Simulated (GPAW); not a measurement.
Consider AgCl (P2_1/m).

```
Ag Cl
1.0
     3.92688    0.00000    0.00000
     0.00000    4.00305    0.00000
    -0.54915    0.00000    5.57242
Ag Cl
2 2
Direct
  0.81598 0.75000 0.78192
  0.18402 0.25000 0.21808
  0.29234 0.25000 0.73744
  0.70766 0.75000 0.26256
```

Absorber: atom 3, with 3 Ag at 2.77 Å, 2 Ag at 2.86 Å and 1 Ag at 2.90 Å (distorted octahedral, site symmetry m). Method: GPAW, LDA, full core hole (charged cell), 16-atom cell with 7.6 Å between holes, 3×3×3 k points, dipole transitions, Gaussian full width 0.9 eV up to 4 eV, rising linearly to 3.5 eV at 25 eV.

**Question.** What does the Cl K edge look like?

Main maxima up to 24 eV above the zero (height): 2.7 eV (1.78), 7.0 eV (2.13) and 16.9 eV (1.44). A K edge sees empty p states on the absorber. The total-energy difference plus the lowest empty eigenvalue puts the zero at 2824.29 eV. One term is added: -17.80 eV, since the hole is spin-paired here and a spin-polarised one costs that much less in the free atom (computed apart). The photon energy is then 2806.49 eV. The functional and the charged cell's background leave an error in such absolute values: in the free atom LDA prices this hole 9.7 eV below PBE (computed apart), and PBE is itself good to a few eV.

The Cl K spectrum (energy from the lowest empty level; intensity scaled to a mean of 1 over the first 20 eV; polarised curves are means over the symmetry-equivalent atoms):

```
E (eV)  isotropic  ε ∥ x  ε ∥ y  ε ∥ z
  -2.0       0.00   0.00   0.00   0.00
  -1.5       0.00   0.00   0.00   0.00
  -1.0       0.00   0.00   0.00   0.00
  -0.5       0.00   0.00   0.00   0.00
   0.0       0.00   0.00   0.00   0.00
   0.5       0.04   0.05   0.04   0.05
   1.0       0.19   0.20   0.16   0.22
   1.5       0.33   0.36   0.26   0.37
   2.0       0.81   0.92   0.65   0.86
   2.5       1.67   1.84   1.64   1.52
   3.0       1.70   1.77   1.77   1.54
   3.5       1.42   1.31   1.67   1.29
   4.0       1.04   0.90   1.22   0.99
   4.5       0.74   0.68   0.86   0.70
   5.0       0.97   0.88   1.11   0.93
   5.5       1.34   1.29   1.33   1.40
   6.0       1.51   1.53   1.44   1.57
   6.5       1.90   1.97   1.90   1.83
   7.0       2.13   2.22   2.21   1.96
   7.5       1.83   1.91   1.90   1.69
   8.0       1.28   1.30   1.26   1.28
   8.5       0.86   0.80   0.78   0.99
   9.0       0.64   0.56   0.57   0.78
   9.5       0.56   0.52   0.50   0.65
  10.0       0.54   0.54   0.48   0.60
  10.5       0.53   0.55   0.46   0.58
  11.0       0.51   0.53   0.44   0.56
  11.5       0.49   0.49   0.42   0.54
  12.0       0.47   0.47   0.42   0.51
  12.5       0.47   0.48   0.45   0.48
  13.0       0.51   0.53   0.51   0.49
  13.5       0.59   0.62   0.60   0.55
  14.0       0.71   0.75   0.73   0.65
  14.5       0.86   0.89   0.89   0.79
  15.0       1.03   1.05   1.08   0.95
  15.5       1.19   1.20   1.25   1.12
  16.0       1.33   1.32   1.39   1.28
  16.5       1.42   1.39   1.47   1.39
  17.0       1.44   1.39   1.48   1.45
  17.5       1.40   1.34   1.42   1.45
  18.0       1.32   1.26   1.32   1.38
  18.5       1.23   1.18   1.23   1.28
  19.0       1.18   1.14   1.18   1.21
  19.5       1.16   1.13   1.17   1.17
  20.0       1.17   1.14   1.19   1.18
  20.5       1.19   1.16   1.20   1.20
  21.0       1.20   1.18   1.20   1.23
  21.5       1.20   1.20   1.16   1.25
  22.0       1.19   1.21   1.12   1.26
  22.5       1.18   1.22   1.09   1.25
  23.0       1.18   1.22   1.09   1.23
  23.5       1.19   1.24   1.12   1.23
  24.0       1.23   1.27   1.17   1.24
  24.5       1.29   1.33   1.26   1.28
  25.0       1.37   1.42   1.35   1.33
  25.5       1.45   1.51   1.45   1.40
  26.0       1.52   1.58   1.53   1.46
  26.5       1.57   1.62   1.59   1.49
  27.0       1.57   1.62   1.61   1.48
  27.5       1.53   1.56   1.59   1.44
  28.0       1.46   1.46   1.53   1.37
  28.5       1.37   1.35   1.46   1.29
  29.0       1.28   1.25   1.38   1.21
  29.5       1.20   1.15   1.30   1.14
  30.0       1.13   1.08   1.22   1.09
  30.5       1.08   1.03   1.16   1.06
  31.0       1.05   0.99   1.10   1.05
  31.5       1.02   0.97   1.05   1.05
  32.0       1.01   0.96   1.01   1.06
```

The mesh is coarse (0.32 Å⁻¹ between points), so small maxima may be mesh ripples. The structure is a computed Materials Project entry and may be a hypothetical form.

What the underlying runs cost (GPAW, LDA, AgCl, cutoff 430 eV), all on 4 MPI ranks of Arm Neoverse V2, shared host:

| run | atoms | k-mesh | spectrum's k-mesh | empty bands | core hole | wall time |
| --- | --- | --- | --- | --- | --- | --- |
| SCF | 4 | 6×6×5 | – | – | – | 18 s |
| core-level spectrum | 16 | 2×2×2 | 3×3×3 | 211 | FCH | 6.1 min |

[Banner, clock and machine lines of the logs are left out without a mark of their own.]

[Logs are printed without paths, hosts, clocks, repeated set-up lines and the standing remarks that a program may print on its own settings, such as how far it seeks lower states.]

[Hosts, paths, dates, database ids (printed as entryN), source tags and the programs' standing remarks are cut or masked in the printed files.]

[Lists of maxima count a maximum above −3 eV only where it reaches 4 % of the highest in the window and stands out from its surroundings by 2 % of it (1.5 % where it reaches 55 %); shoulders and weaker maxima are passed over, and of the rest the first, up to two pre-edge ones and the few strongest are named.]
